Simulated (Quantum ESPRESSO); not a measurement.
**Energy-loss spectra of BaS at finite momentum**

What would EELS show for BaS at finite q?

Calculated with Quantum ESPRESSO 7.5; DFT, PBE, plane waves with norm-conserving potentials (PseudoDojo), scalar-relativistic, Liouville-Lanczos linear response at finite momentum transfer.

Most raw output is cut from this account.

### 1. The structure

The structure is cubic, space group Fm-3m (No. 225). The conventional cell has a = 6.388 Å, b = 6.388 Å, c = 6.388 Å, α = 90.00°, β = 90.00°, γ = 90.00°. Ba has 6 S at 3.19 Å nearest. Nearest to S lie 6 Ba at 3.19 Å. Farther neighbours and most contacts between anions are not listed.

### 2. Ground state

The self-consistent density comes first; it also tells whether there is a gap, which decides the occupations and the need for a Drude term.

This step: DFT, PBE, plane waves with norm-conserving potentials (PseudoDojo), scalar-relativistic, ground state (Quantum ESPRESSO 7.5).

Contents of scf.in:

```
&control
  calculation = 'scf'
  prefix = 'x'
  outdir = './tmp'
  pseudo_dir = './'
  verbosity = 'high'
/
&system
  ibrav = 0
  nat = 2
  ntyp = 2
  ecutwfc = 70
  occupations = 'smearing'
  smearing = 'fd'
  degauss = 0.003675
  nbnd = 12
/
&electrons
  conv_thr = 1e-09
  electron_maxstep = 100
/
ATOMIC_SPECIES
  Ba 1.0 Ba.upf
  S 1.0 S.upf
CELL_PARAMETERS angstrom
  0.000000000000 3.193750000000 3.193750000000
  3.193750000000 0.000000000000 3.193750000000
  3.193750000000 3.193750000000 0.000000000000
ATOMIC_POSITIONS crystal
  Ba 0.000000000000 0.000000000000 0.000000000000
  S 0.500000000000 0.500000000000 0.500000000000
K_POINTS automatic
  6 6 6 0 0 0
```

Command:

```
mpirun -n 4 pw.x -nk 4 -in scf.in
```

It took 4.2 s on 4 MPI ranks of Arm Neoverse V2, shared host; peak memory 0.08 GiB; 16 s of CPU time.

This step gave:

- total energy: -78.56 Ry
- gap on the k-mesh: 2.146 eV
- direct gap on the mesh: 2.273 eV

There is a gap, 2.15 eV on this mesh (points off the mesh can give less).

### 3. Ground state with the final occupations

The ground state once more, with the occupations that the first run showed to fit.

Edit scf.in of step 2 so:

```diff
@@ -12,6 +12,3 @@
   ecutwfc = 70
-  occupations = 'smearing'
-  smearing = 'fd'
-  degauss = 0.003675
-  nbnd = 12
+  occupations = 'fixed'
 /
```

Command:

```
mpirun -n 4 pw.x -nk 4 -in scf.in
```

Run time: 3.6 s. Hardware: 4 MPI ranks; peak memory 0.08 GiB; 14 s of CPU time.

### 4. Loss function, TDDFT

At finite momentum transfer the loss function −Im 1/ε shows plasmons and single-particle transitions.

This step: DFT, PBE, plane waves with norm-conserving potentials (PseudoDojo), scalar-relativistic, Liouville-Lanczos linear response at finite momentum transfer (Quantum ESPRESSO 7.5).

Contents of eels.in:

```
&lr_input
  prefix = 'x'
  outdir = './tmp'
  restart = .false.
/
&lr_control
  calculator = 'lanczos'
  itermax = 300
  q1 = 0.21565
  q2 = 0.0
  q3 = 0.0
  approximation = 'TDDFT'
  pseudo_hermitian = .true.
/
```

Contents of spectrum.in:

```
&lr_input
  prefix = 'x'
  outdir = './tmp'
  eels = .true.
  itermax0 = 300
  itermax = 20000
  extrapolation = 'osc'
  epsil = 0.02205
  units = 1
  start = 0.0
  end = 40
  increment = 0.08
/
```

Command:

```
mpirun -n 4 turbo_eels.x -nk 4 -in eels.in
turbo_spectrum.x -in spectrum.in
```

Wall time 1.7 min (4 MPI ranks); peak memory 0.15 GiB.

Numbers from this step:

| Item | Value |
| --- | --- |
| f-sum rule violated by | 10.9 % |
| centre of weight of the strongest loss peak in the window | 24.77 eV |

|q| = 0.30 Å⁻¹. The momentum lies along (1.00, 0.00, 0.00); sum at mesh points, not converged in k. The loss function −Im 1/ε(q,E), q = 0.30 Å⁻¹ by energy loss; read off at these points:

```csv
energy loss (eV),"loss function −Im 1/ε(q,E), q = 0.30 Å⁻¹"
0.0,0
1.0,0.00230
2.0,0.00492
3.0,0.00837
4.0,0.0138
5.0,0.0260
6.0,0.100
7.0,0.265
8.0,0.340
9.0,0.419
10.0,0.518
11.0,0.625
12.0,0.699
12.5,0.709
13.0,0.698
14.0,0.636
15.0,0.562
16.0,0.510
17.0,0.494
18.0,0.519
19.0,0.594
20.0,0.731
21.0,0.932
22.0,1.15
23.0,1.31
23.8,1.34
24.0,1.34
25.0,1.31
26.0,1.26
27.0,1.18
28.0,1.06
29.0,0.873
30.0,0.681
31.0,0.522
32.0,0.408
33.0,0.331
34.0,0.280
35.0,0.244
36.0,0.214
37.0,0.184
38.0,0.155
39.0,0.130
40.0,0.110
```

The most distinct maxima of the loss function −Im 1/ε(q,E), q = 0.30 Å⁻¹ lie at 12.5 and 23.8 eV, the highest at 23.8 eV.

### 5. Loss function, RPA

The inverse dielectric function at finite momentum is what electrons and inelastic X-rays measure.

Edit eels.in of step 4 so:

```diff
@@ -11,3 +11,3 @@
   q3 = 0.0
-  approximation = 'TDDFT'
+  approximation = 'RPA_with_CLFE'
   pseudo_hermitian = .true.
```

spectrum.in is that of step 4.

The job ended after 1.7 min (4 MPI ranks; peak memory 0.15 GiB; 6.7 min of CPU time).

Numbers from this step:

```
f-sum rule violated by : 12.92 %
```

|q| = 0.30 Å⁻¹. The momentum lies along (1.00, 0.00, 0.00); sum at mesh points, not converged in k. The loss function −Im 1/ε(q,E), q = 0.30 Å⁻¹ by energy loss; read off at these points:

```csv
energy loss (eV),"loss function −Im 1/ε(q,E), q = 0.30 Å⁻¹"
0.0,0
2.0,0.00474
4.0,0.0132
6.0,0.0896
8.0,0.326
10.0,0.506
12.0,0.705
12.6,0.719
14.0,0.645
16.0,0.506
18.0,0.504
20.0,0.696
22.0,1.05
23.4,1.16
24.0,1.15
26.0,1.06
28.0,0.994
30.0,0.745
32.0,0.471
34.0,0.329
36.0,0.260
38.0,0.196
40.0,0.136
```

### 6. What came out

```json
{
  "centre of weight of the strongest loss peak in the window (loss function, TDDFT, q = 0.30 per Å)": "24.8 eV"
}
```

What this shows: At q = 0.30 Å⁻¹ the loss function has distinct maxima near 12.5 eV and 23.9 eV. Heights and fine structure depend on the k-mesh and the broadening typed, and on the length of the Lanczos chain. Spin-orbit coupling is left out although heavy atoms are present. The window ends at 40 eV, and stronger loss can lie above it. Excitons are missing, and the PBE gap shifts the onset of loss.

[Machine, clock, banner and «Message from routine» lines are left out of the logs.]

[Logs are printed without paths, hosts, clocks, repeated set-up lines and the standing remarks that a program may print on its own settings, such as how far it seeks lower states.]

[Hosts, paths, dates, database ids (printed as entryN), source tags and the programs' standing remarks are cut or masked in the printed files.]
